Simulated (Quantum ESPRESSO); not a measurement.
# InP (F-43m): phonons by level of theory

Aim: how far do the phonons of InP (F-43m) hang on the functional and the potentials?

Method: DFT LDA, scalar-relativistic, plane waves, PseudoDojo norm-conserving pseudopotentials, in Quantum ESPRESSO 7.5.

**What experiment says.**

“Effect of the Indentation Load on the Raman Spectra of the InP Crystal” (2022, pmc:9331096) reports for InP, zinc blende (B3), by confocal micro-Raman, 532 nm (undoped (001) wafer, vertical gradient freeze, not indented): Raman mode (TO) 306.9 ± 0.3 cm⁻¹ [TO mode is forbidden in backscattering from a (001) surface, so the line is weak].

The database entry behind the starting cell differs from later determinations by our own check (0.1 to 0.3 % short, probably kX units), so it need not match the best structure at ambient conditions.

### 1. The structure

The structure is cubic, space group F-43m (No. 216). The conventional cell has a = 5.861 Å, b = 5.861 Å, c = 5.861 Å, α = 90.00°, β = 90.00°, γ = 90.00°. Nearest to In lie 4 P at 2.54 Å. Nearest to P lie 4 In at 2.54 Å. Farther neighbours are not listed.

### 2. A probe with smearing

A cheap run with smearing and empty bands tells whether the crystal has a gap, which decides between fixed occupations and smearing later on.

Input file probe.in:

```
&CONTROL
  calculation = 'scf'
  prefix      = 'x'
  outdir      = './tmp'
  pseudo_dir  = './pseudo'
  tprnfor     = .true.
  tstress     = .true.
  verbosity   = 'high'
/
&SYSTEM
  ibrav       = 0
  nat         = 2
  ntyp        = 2
  ecutwfc     = 70.0
  occupations = 'smearing'
  smearing    = 'gaussian'
  degauss     = 0.01
/
&ELECTRONS
  conv_thr         = 1.0d-07
  mixing_beta      = 0.7
  electron_maxstep = 100
/
ATOMIC_SPECIES
 In    114.8180  In.upf
 P      30.9738  P.upf
CELL_PARAMETERS angstrom
    -2.930500000    0.000000000    2.930500000
     0.000000000    2.930500000    2.930500000
    -2.930500000    2.930500000    0.000000000
ATOMIC_POSITIONS crystal
 In     0.000000000   0.000000000   0.000000000
 P      0.250000000   0.250000000   0.250000000
K_POINTS automatic
 6 6 6 0 0 0
```

Started as:

```console
OMP_NUM_THREADS=1 mpirun -n 4 pw.x -nk 4 -in probe.in > probe.out
```

What it wrote:

```text
[banners, grids, parts of the stress and lines that vanish by symmetry left out]
Program PWSCF v.7.5
     Message from routine setup:
     using ibrav=0 with symmetry is DISCOURAGED, use correct ibrav instead
[...]
kinetic-energy cutoff     =      70.0000  Ry
     charge density cutoff     =     280.0000  Ry
     scf convergence threshold =      1.0E-07
[...]
Exchange-correlation= SLA  PW   NOGX NOGC
                           (   1   4   0   0   0   0   0)
[...]
24 Sym. Ops. (no inversion) found
[...]
(     0          1          0      )
                  (     0          0          1      )
[...]
(  0.0000000  1.0000000  0.0000000 )
                  ( -0.0000000 -0.0000000  1.0000000 )
[...]
(     1          0         -1      )
                  (     0          0         -1      )
[...]
(  0.0000000  1.0000000  0.0000000 )
[...]
(    -1          0          1      )
                  (    -1          0          0      )
[...]
( -0.0000000 -0.0000000  1.0000000 )
                  (  0.0000000 -1.0000000 -0.0000000 )
[...]
number of k points=    16  Gaussian smearing, width (Ry)=  0.0100
[...]
End of self-consistent calculation
[...]
the Fermi energy is     7.1494 ev
!    total energy              =    -146.43743372 Ry
[...]
convergence has been achieved in   6 iterations
[...]
atom    1 type  1   force =     0.00000000    0.00000000   -0.00000000
     atom    2 type  2   force =     0.00000000    0.00000000   -0.00000000
[...]
Total force =     0.000000     Total SCF correction =     0.000000
[...]
total   stress  (Ry/bohr**3)                   (kbar)     P=      -13.93
[...]
XML data file, charge density, pseudopotentials, collected wavefunctions

   JOB DONE.
```

Run time: 3.1 s. Hardware: 4 MPI ranks of Intel Xeon Platinum 8488C (Sapphire Rapids), shared host.

Read from the output:

* volume per atom: 25.17 Å³
* pressure: -1.393 GPa
* gap on the k-mesh: 0.4830 eV

A gap of 0.48 eV opens on this mesh, so the crystal is taken as an insulator; the start stands at -1.4 GPa.

### 3. Relaxing the cell and atoms

The relaxation runs at a cutoff a fifth above that of the response, since stress converges more slowly with the basis than frequencies do. Forces and stress are brought to rest with tight thresholds.

Input file relax.in:

```
&CONTROL
  calculation   = 'vc-relax'
  prefix        = 'x'
  outdir        = './tmp'
  pseudo_dir    = './pseudo'
  tprnfor       = .true.
  tstress       = .true.
  forc_conv_thr = 2.0d-05
  etot_conv_thr = 1.0d-07
  nstep         = 40
/
&SYSTEM
  ibrav       = 0
  nat         = 2
  ntyp        = 2
  ecutwfc     = 84
  occupations = 'fixed'
  nbnd        = 11
/
&ELECTRONS
  conv_thr         = 1.0d-11
  mixing_beta      = 0.7
  electron_maxstep = 100
/
&IONS
/
&CELL
  press_conv_thr = 0.2
/
ATOMIC_SPECIES
 In    114.8180  In.upf
 P      30.9738  P.upf
CELL_PARAMETERS angstrom
    -2.930500000    0.000000000    2.930500000
     0.000000000    2.930500000    2.930500000
    -2.930500000    2.930500000    0.000000000
ATOMIC_POSITIONS crystal
 In     0.000000000   0.000000000   0.000000000
 P      0.250000000   0.250000000   0.250000000
K_POINTS automatic
 10 10 10 0 0 0
```

Started as:

```console
OMP_NUM_THREADS=1 mpirun -n 4 pw.x -nk 4 -in relax.in > relax.out
```

What it wrote:

```text
[banners, grids, parts of the stress and lines that vanish by symmetry left out]
[banner, memory and clock lines left out]
Program PWSCF v.7.5

[...]
kinetic-energy cutoff     =      84.0000  Ry
     charge density cutoff     =     336.0000  Ry
     scf convergence threshold =      1.0E-11
[...]
energy convergence thresh.=      1.0E-07
     force convergence thresh. =      2.0E-05
     press convergence thresh. =      2.0E-01
     Exchange-correlation= SLA  PW   NOGX NOGC
                           (   1   4   0   0   0   0   0)
[...]
24 Sym. Ops. (no inversion) found
[...]
number of k points=    47
[...]
End of self-consistent calculation
[...]
highest occupied, lowest unoccupied level (ev):     6.8815    7.3682
!    total energy              =    -146.43854407 Ry
[...]
convergence has been achieved in  11 iterations
[...]
atom    1 type  1   force =     0.00000000    0.00000000   -0.00000000
     atom    2 type  2   force =    -0.00000000   -0.00000000    0.00000000
     Total force =     0.000000     Total SCF correction =     0.000000
[...]
total   stress  (Ry/bohr**3)                   (kbar)     P=      -13.41
[...]
number of bfgs steps    =   0
[...]
CELL_PARAMETERS (angstrom)
[...]
ATOMIC_POSITIONS (crystal)
In              -0.0000000000       -0.0000000000        0.0000000000
P                0.2500000000        0.2500000000        0.2500000000
[...]
New effective cutoffs (rho, wfc):  337.52   84.38
[...]
End of self-consistent calculation
[...]
highest occupied, lowest unoccupied level (ev):     6.9697    7.4940
!    total energy              =    -146.43871996 Ry
[...]
convergence has been achieved in   7 iterations
[...]
atom    1 type  1   force =    -0.00000000   -0.00000000    0.00000000
     atom    2 type  2   force =    -0.00000000   -0.00000000    0.00000000
     Total force =     0.000000     Total SCF correction =     0.000000
[...]
total   stress  (Ry/bohr**3)                   (kbar)     P=       -8.89
[...]
number of bfgs steps    =   1
[...]
CELL_PARAMETERS (angstrom)
[...]
ATOMIC_POSITIONS (crystal)
In               0.0000000000        0.0000000000       -0.0000000000
P                0.2500000000        0.2500000000        0.2500000000
[...]
New effective cutoffs (rho, wfc):  339.85   84.96
[...]
End of self-consistent calculation
[...]
highest occupied, lowest unoccupied level (ev):     7.1038    7.6845
!    total energy              =    -146.43884637 Ry
[...]
convergence has been achieved in   8 iterations
[...]
atom    1 type  1   force =     0.00000000   -0.00000000   -0.00000000
     atom    2 type  2   force =     0.00000000   -0.00000000    0.00000000
     Total force =     0.000000     Total SCF correction =     0.000000
[...]
total   stress  (Ry/bohr**3)                   (kbar)     P=       -1.80
[...]
number of bfgs steps    =   2
[...]
CELL_PARAMETERS (angstrom)
[...]
ATOMIC_POSITIONS (crystal)
[...]
New effective cutoffs (rho, wfc):  340.44   85.11
[...]
End of self-consistent calculation
[...]
highest occupied, lowest unoccupied level (ev):     7.1379    7.7329
!    total energy              =    -146.43885158 Ry
[...]
convergence has been achieved in   7 iterations
[...]
atom    1 type  1   force =     0.00000000   -0.00000000    0.00000000
     atom    2 type  2   force =     0.00000000    0.00000000   -0.00000000
     Total force =     0.000000     Total SCF correction =     0.000000
[...]
total   stress  (Ry/bohr**3)                   (kbar)     P=        0.04
[...]
number of bfgs steps    =   3
[...]
small trust_radius: resetting bfgs history
[...]
CELL_PARAMETERS (angstrom)
[...]
ATOMIC_POSITIONS (crystal)
[...]
New effective cutoffs (rho, wfc):  340.43   85.11
[...]
End of self-consistent calculation
[...]
highest occupied, lowest unoccupied level (ev):     7.1376    7.7325
!    total energy              =    -146.43885158 Ry
[...]
convergence has been achieved in   3 iterations
[...]
atom    1 type  1   force =     0.00000000   -0.00000000    0.00000000
     atom    2 type  2   force =    -0.00000000   -0.00000000    0.00000000
     Total force =     0.000000     Total SCF correction =     0.000000
[...]
total   stress  (Ry/bohr**3)                   (kbar)     P=        0.03
[...]
bfgs converged in   5 scf cycles and   4 bfgs steps
[...]
End of BFGS Geometry Optimization
     Final enthalpy           =    -146.4388515835 Ry
     File ./tmp/x.bfgs deleted, as requested
[...]
CELL_PARAMETERS (angstrom)
[...]
ATOMIC_POSITIONS (crystal)
In               0.0000000000        0.0000000000       -0.0000000000
P                0.2500000000        0.2500000000        0.2500000000
[...]
Final scf calculation at the relaxed structure.
[...]
kinetic-energy cutoff     =      84.0000  Ry
     charge density cutoff     =     336.0000  Ry
     scf convergence threshold =      1.0E-13
[...]
press convergence thresh. =      2.0E-01
     Exchange-correlation= SLA  PW   NOGX NOGC
                           (   1   4   0   0   0   0   0)
[...]
24 Sym. Ops. (no inversion) found
[...]
number of k points=    47
[...]
c_bands:  1 eigenvalues not converged
     c_bands:  1 eigenvalues not converged
     c_bands:  1 eigenvalues not converged
     c_bands:  1 eigenvalues not converged
[...]
End of self-consistent calculation
[...]
highest occupied, lowest unoccupied level (ev):     7.1376    7.7325
!    total energy              =    -146.43885035 Ry
[...]
convergence has been achieved in  13 iterations
[...]
atom    1 type  1   force =     0.00000000   -0.00000000   -0.00000000
     atom    2 type  2   force =    -0.00000000   -0.00000000    0.00000000
     Total force =     0.000000     Total SCF correction =     0.000000
[...]
total   stress  (Ry/bohr**3)                   (kbar)     P=        0.02
[...]
XML data file, charge density, pseudopotentials, collected wavefunctions
```

Run time: 41 s. Hardware: 4 MPI ranks.

Relaxation path:

| step | energy less that of the first step (eV) | largest force (eV/Å) | pressure (GPa) | volume (Å³) |
| --- | --- | --- | --- | --- |
| 1 | 0.0000 | 0.0000 | -1.34 | 50.33 |
| 2 | -0.0024 | 0.0000 | -0.89 | 49.99 |
| 3 | -0.0041 | 0.0000 | -0.18 | 49.48 |
| 4 | -0.0042 | 0.0000 | 0.00 | 49.35 |
| 5 | -0.0042 | 0.0000 | 0.00 | 49.35 |
| 6 | -0.0042 | 0.0000 | 0.00 | 49.35 |

| conventional cell, symmetrised | before | after | change |
| --- | --- | --- | --- |
| a (Å) | 5.861 | 5.823 | -0.7 % |
| b (Å) | 5.861 | 5.823 | -0.7 % |
| c (Å) | 5.861 | 5.823 | -0.7 % |
| volume (Å³/atom) | 25.17 | 24.68 | -2.0 % |

The relaxed structure:

```
CELL_PARAMETERS angstrom
-2.91129 0.00000 2.91129
0.00000 2.91129 2.91129
-2.91129 2.91129 0.00000
ATOMIC_POSITIONS crystal
In 0.00000 0.00000 0.00000
P 0.25000 0.25000 0.25000
```

The last row of the table of steps is pw.x's closing run on a basis chosen anew for the final cell, so its energy can jump.

Read from the output:

```yaml
volume_per_atom: 24.68 Å³
pressure: 0.002 GPa
gap_on_the_k_mesh: 0.5949 eV
```

The volume changes by -2.0 % from the cell with which this run began.

### 4. Ground state

The response is built on this ground state, so it is converged far tighter than an energy would need. With a gap, occupations are fixed, which also allows the response to an electric field.

Input file scf.in:

```
&CONTROL
  calculation = 'scf'
  prefix      = 'x'
  outdir      = './tmp'
  pseudo_dir  = './pseudo'
  tprnfor     = .true.
  tstress     = .true.
/
&SYSTEM
  ibrav       = 0
  nat         = 2
  ntyp        = 2
  ecutwfc     = 70.0
  occupations = 'fixed'
  nbnd        = 11
/
&ELECTRONS
  conv_thr         = 1.0d-12
  mixing_beta      = 0.7
  electron_maxstep = 100
/
ATOMIC_SPECIES
 In    114.8180  In.upf
 P      30.9738  P.upf
CELL_PARAMETERS angstrom
    -2.911293194    0.000000000    2.911293194
     0.000000000    2.911293194    2.911293194
    -2.911293194    2.911293194    0.000000000
ATOMIC_POSITIONS crystal
 In     0.000000000   0.000000000   0.000000000
 P      0.250000000   0.250000000   0.250000000
K_POINTS automatic
 12 12 12 0 0 0
```

Started as:

```console
OMP_NUM_THREADS=1 mpirun -n 4 pw.x -nk 4 -in scf.in > scf.out
```

What it wrote:

```text
[banners, grids, parts of the stress and lines that vanish by symmetry left out]
[banner, memory and clock lines left out]
Program PWSCF v.7.5

[...]
kinetic-energy cutoff     =      70.0000  Ry
     charge density cutoff     =     280.0000  Ry
     scf convergence threshold =      1.0E-12
[...]
Exchange-correlation= SLA  PW   NOGX NOGC
                           (   1   4   0   0   0   0   0)
[...]
24 Sym. Ops. (no inversion) found
[...]
number of k points=    72
[...]
c_bands:  1 eigenvalues not converged
[...]
End of self-consistent calculation
[...]
highest occupied, lowest unoccupied level (ev):     7.1373    7.7324
!    total energy              =    -146.43884934 Ry
[...]
convergence has been achieved in  11 iterations
[...]
atom    1 type  1   force =     0.00000000   -0.00000000    0.00000000
     atom    2 type  2   force =    -0.00000000    0.00000000   -0.00000000
     Total force =     0.000000     Total SCF correction =     0.000000
[...]
total   stress  (Ry/bohr**3)                   (kbar)     P=        0.03
[...]
XML data file, charge density, pseudopotentials, collected wavefunctions
```

Run time: 14 s. Hardware: 4 MPI ranks.

This step gave:

```yaml
pressure: 0.003000 GPa
gap_on_the_k_mesh: 0.5951 eV
```

The cell stands at 0.0030 GPa, close enough for phonons.

(Continued in part 2 of 4.)

[Host names and launcher messages were left out of these logs when they were recorded.]

[Logs are printed without paths, hosts, clocks, repeated set-up lines and the standing remarks that a program may print on its own settings, such as how far it seeks lower states.]

[Hosts, paths, dates, database ids (printed as entryN), source tags and the programs' standing remarks are cut or masked in the printed files.]
